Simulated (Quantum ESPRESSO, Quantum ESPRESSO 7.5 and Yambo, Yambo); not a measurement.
# Excitons of SnS2 (P-3m1) on ever denser meshes

Wanted: excitons and ε₂ of SnS2 (P-3m1), with cost.

Main program and level: Quantum ESPRESSO 7.5 and Yambo 5.3.0; PBE and many-body steps on it, plane waves.

**1. Set-up**

It takes space group P-3m1 (No. 164, trigonal). The conventional cell has a = 3.646 Å, b = 3.646 Å, c = 5.893 Å, α = 90.00°, β = 90.00°, γ = 120.00°. Nearest to Sn lie 6 S at 2.58 Å. Nearest to S lie 3 Sn at 2.58 Å. Farther neighbours and most contacts between anions are not listed.

Geometry: measured lattice (from a paper); atoms relaxed with PBE; the structure entry is the Materials Project's. The runs that relaxed it are not among those shown.

**2. Empty states on the mesh, 6×6×4 mesh, 117 bands**

This step: Quantum ESPRESSO 7.5; DFT, PBE, plane waves, norm-conserving pseudopotentials.

The sums over transitions need many empty states on a uniform mesh; this step solves for them.

pw.in reads:

```
&control
  calculation = 'nscf'
  prefix = 'x'
  outdir = 'o'
  pseudo_dir = 'pseudo'
/
&system
  ibrav = 0
  nat = 3
  ntyp = 2
  ecutwfc = 84.0
  nbnd = 117
  force_symmorphic = .true.
/
&electrons
  conv_thr = 1e-9
  electron_maxstep = 80
  diago_full_acc = .true.
  diago_thr_init = 5e-6
/
ATOMIC_SPECIES
  Sn 118.71 Sn.upf
  S 32.06 S.upf
CELL_PARAMETERS angstrom
  3.6455998776 0.0000000284 0.0000000000
  -1.8227999634 3.1571820918 0.0000000000
  0.0000000000 0.0000000000 5.8934000000
ATOMIC_POSITIONS crystal
  Sn 0.0000000000 0.0000000000 0.0000000000
  S 0.3333333333 0.6666666667 0.2527495579
  S 0.6666666667 0.3333333333 0.7472504421
K_POINTS automatic
  6 6 4 0 0 0
```

Started as:

```bash
> OMP_NUM_THREADS=1 mpirun -n 4 pw.x -nk 4 -in pw.in > pw.out
```

Log:

```text
Program PWSCF v.7.5 starts

     This program is part of the open-source Quantum ESPRESSO suite
     for quantum simulation of materials; please cite
         "P. Giannozzi et al., J. Phys.:Condens. Matter 21 395502 (2009);
         "P. Giannozzi et al., J. Phys.:Condens. Matter 29 465901 (2017);
         "P. Giannozzi et al., J. Chem. Phys. 152 154105 (2020);
     in publications or presentations arising from this work. More details at

     Atomic positions and unit cell read from directory:
     o/x.save/

     Message from routine setup:
[...]
51.8001  51.9774  51.9774  53.9377  53.9377  54.1223  54.8375  55.6018
     [... 3 further rows ...]
    67.3782  68.4685  68.4685  68.6907  68.6907  69.1680  69.6139  69.8941
    69.8941  70.1089  71.1854  71.3827  73.0943

          k =-0.0000 0.1925 0.0000 (  5917 PWs)   bands (ev):

     [... further k-points ...]

     highest occupied, lowest unoccupied level (ev):     7.4434    8.8877

     XML data file, pseudopotentials, collected wavefunctions

=------------------------------------------------------------------------------=
   JOB DONE.
=------------------------------------------------------------------------------=
```

The job ended after 37 s (4 MPI ranks of Arm Neoverse V1, shared host; peak memory 0.46 GiB; 2.5 min of CPU time).

This step gave:

| Property | Result |
| --- | --- |
| gap | 1.444 eV |
| k of the valence top | 0, 0, 0 |
| k of the conduction bottom | 0, -0.5, 0.25 |
| least direct gap | 1.885 eV |
| k points computed | 24 |
| lowest point of the top converged band, above the valence top | 65.5648 eV |

On this mesh the gap is 1.444 eV.

The density comes from a self-consistent run that is not shown.

**3. Conversion and set-up**

This step: Yambo 5.3.0; conversion and set-up on PBE, plane waves, norm-conserving pseudopotentials.

The states are converted to the many-body program's format and the q mesh is built.

Started as:

```bash
> (cd o/x.save; p2y > p2y.log; mv SAVE ../..); yambo > setup.log
```

Log:

```text
 Yambo, version 5.3.0

 [02] CORE Variables Setup
 =========================

  [02.01] Unit cells
  ==================

  Cell kind             :  HCP
  Atoms in the cell     :  Sn  S
  number of Sn atoms    :  1
  number of S  atoms    :  2

  List of atomic masses
  Mass of Sn    :  118.7100
  Mass of S     :  32.06000

  List of atomic coordinates    : [cc]
  Sn1       :  0.000000  0.000000  0.000000  order 1
  S1       : -0.313360E-7   3.97747      2.81485     order 2
  S2       :  3.444593  1.988737  8.322062  order 3

[...]
Q [ 1]         [rlu]:  0.000000  0.000000  0.000000
 Q [ 2]         [rlu]:  0.000000  0.000000  0.250000
 Q [ 3]         [rlu]:  0.000000  0.000000 -0.500000
[...]
Q [ 8]         [rlu]:  0.71465E-16  0.33333      0.25000
 Q [ 9]         [rlu]:  0.71465E-16  0.33333     -0.50000
 Q [10]         [rlu]: -0.10720E-15 -0.50000       0.0000
     [... 12 further rows ...]
 Q [23]         [rlu]:  0.71465E-16  0.33333     -0.25000
 Q [24]         [rlu]: -0.166667  0.500000 -0.250000

  [03.01] X indexes
  =================

   [03.01.01] Sigma indexes
   ========================

 [06] Game Over & Game summary
```

**4. Screening and self-energy, 6×6×4 mesh, 117 bands, screening to 149.7 eV**

G0W0 replaces the xc potential by the self-energy, built once from these orbitals. Only a window of levels is corrected, while the sums run over the empty bands that the input names.

This step: G0W0 on PBE, plane waves, norm-conserving pseudopotentials.

gw1.in reads:

```
HF_and_locXC
gw0
dyson
ppa
em1d
rim_cut
RandQpts= 1000000
RandGvec= 1 RL
EXXRLvcs= 84 Ry
VXCRLvcs= 336 Ry
Chimod= "HARTREE"
% BndsRnXp
 1 | 117 |
%
NGsBlkXp= 11 Ry
% LongDrXp
 1 | 1 | 1 |
%
% GbndRnge
 1 | 117 |
%
DysSolver= "n"
ExtendOut
PPAPntXp= 27.21138 eV
% QPkrange
 1 | 1 | 16 | 19 |
 11 | 11 | 16 | 19 |
%
```

Started as:

```bash
> OMP_NUM_THREADS=1 mpirun -n 4 yambo -F gw1.in -J gw1 -C gw1 > gw1.log
```

Log:

```text
 Yambo, version 5.3.0

 [02] CORE Variables Setup
 =========================

  [... cell, symmetries and grids as in the set-up ...]

  [02.05] Energies & Occupations
  ==============================

  [X] === General ===
  [X] Electronic Temperature                        :  0.000000  0.000000 [eV K]
  [X] Bosonic    Temperature                        :  0.000000  0.000000 [eV K]
  [X] Finite Temperature mode                       : no
  [X] El. density                                   :  0.50124E+24 [cm-3]
[...]
QP @ state[ 1 ] b range                          :  16  19
   QP @ state[ 2 ] K range                          :  11  11
   QP @ state[ 2 ] b range                          :  16  19
   GF energies kind                                 : Perdew, Burke & Ernzerhof(X)+Perdew, Burke & Ernzerhof(C)
   GF WF`s kind                                     : Perdew, Burke & Ernzerhof(X)+Perdew, Burke & Ernzerhof(C)
   Xs energies kind                                 : Perdew, Burke & Ernzerhof(X)+Perdew, Burke & Ernzerhof(C)
   Xs WF`s kind                                     : Perdew, Burke & Ernzerhof(X)+Perdew, Burke & Ernzerhof(C)

 [11] Game Over & Game summary
```

This step gave:

```
G0W0 gap on the points computed              : 2.401 eV
starting gap on the mesh                     : 1.444 eV
k of the valence top                         : 0, 0, 0
k of the conduction bottom                   : 0, -0.5, 0.25
least direct G0W0 gap on the computed points : 2.812 eV
```

The gap on the mesh goes from 1.44 eV to 2.40 eV, a correction of +0.96 eV.

The gap opens by 0.957 eV; the next steps shift the empty bands rigidly by 0.926 eV, the correction at the start's least direct gap.

**5. Empty states on the mesh, 6×6×4 mesh, 32 bands**

This step: Quantum ESPRESSO 7.5; DFT, PBE, plane waves, norm-conserving pseudopotentials.

Changes to pw.in since step 2:

```diff
@@ -11,3 +11,3 @@
   ecutwfc = 84.0
-  nbnd = 117
+  nbnd = 32
   force_symmorphic = .true.
```

Started as:

```bash
> OMP_NUM_THREADS=1 mpirun -n 4 pw.x -nk 4 -in pw.in > pw.out
```

Log:

```text
[banner, memory and clock lines left out]
Program PWSCF v.7.5 starts

     Atomic positions and unit cell read from directory:
     o/x.save/

     Message from routine setup:
     using ibrav=0 with symmetry is DISCOURAGED, use correct ibrav instead

     G-vector sticks info

     bravais-lattice index     =            0
     lattice parameter (alat)  =       6.8892  a.u.
     unit-cell volume          =     457.7530 (a.u.)^3
     number of atoms/cell      =            3
     number of atomic types    =            2
     number of electrons       =        34.00
[...]
7.4434   9.3638  11.1719  12.9221  12.9221  16.3131  16.9771  16.9771
[...]
k = 0.0000 0.0000 0.1546 (  5918 PWs)   bands (ev):

[...]
k = 0.0000 0.0000-0.3093 (  5936 PWs)   bands (ev):

[...]
7.2731  10.5721  11.2348  12.6562  12.6562  16.0726  16.4102  16.4102
    17.4012  19.6875  20.1633  20.1633  20.2418  20.6994  20.6994  22.8767

          k =-0.0000 0.1925 0.0000 (  5917 PWs)   bands (ev):

     [... further k-points ...]

     highest occupied, lowest unoccupied level (ev):     7.4434    8.8877

     XML data file, pseudopotentials, collected wavefunctions
```

It took 8.8 s on 4 MPI ranks; peak memory 0.3 GiB; 35 s of CPU time.

Numbers from this step:

```
gap                                                           : 1.444 eV
k of the valence top                                          : 0, 0, 0
k of the conduction bottom                                    : 0, -0.5, 0.25
least direct gap                                              : 1.885 eV
k points computed                                             : 24
lowest point of the top converged band, above the valence top : 14.13 eV
```

On this mesh the gap is 1.444 eV.

**6. Conversion and set-up**

This step: Yambo 5.3.0; conversion and set-up on PBE, plane waves, norm-conserving pseudopotentials.

Started as:

```bash
> (cd o/x.save; p2y > p2y.log; mv SAVE ../..); yambo > setup.log
```

Log:

```text
 Yambo, version 5.3.0

 [02] CORE Variables Setup
 =========================

  [02.01] Unit cells
  ==================

  Cell kind             :  HCP
  Atoms in the cell     :  Sn  S
  number of Sn atoms    :  1
  number of S  atoms    :  2

  List of atomic masses
  Mass of Sn    :  118.7100
  Mass of S     :  32.06000

  List of atomic coordinates    : [cc]
  Sn1       :  0.000000  0.000000  0.000000  order 1
  S1       : -0.313360E-7   3.97747      2.81485     order 2
  S2       :  3.444593  1.988737  8.322062  order 3

[...]
Q [ 1]         [rlu]:  0.000000  0.000000  0.000000
 Q [ 2]         [rlu]:  0.000000  0.000000  0.250000
 Q [ 3]         [rlu]:  0.000000  0.000000 -0.500000
[...]
Q [ 8]         [rlu]:  0.71465E-16  0.33333      0.25000
 Q [ 9]         [rlu]:  0.71465E-16  0.33333     -0.50000
 Q [10]         [rlu]: -0.10720E-15 -0.50000       0.0000
     [... 12 further rows ...]
 Q [23]         [rlu]:  0.71465E-16  0.33333     -0.25000
 Q [24]         [rlu]: -0.166667  0.500000 -0.250000

  [03.01] X indexes
  =================

   [03.01.01] Sigma indexes
   ========================

 [06] Game Over & Game summary
```

[end of part 1 of 5]

[Paths, hosts, dates, memory and timing lines, banners, echoed tables and standing remarks are left out of the program output.]

[Logs are printed without paths, hosts, clocks, repeated set-up lines and the standing remarks that a program may print on its own settings, such as how far it seeks lower states.]

[Runs of the session that timed out or met a known fault of the program may be left out.]

[Hosts, paths, dates, database ids (printed as entryN), source tags and the programs' standing remarks are cut or masked in the printed files.]
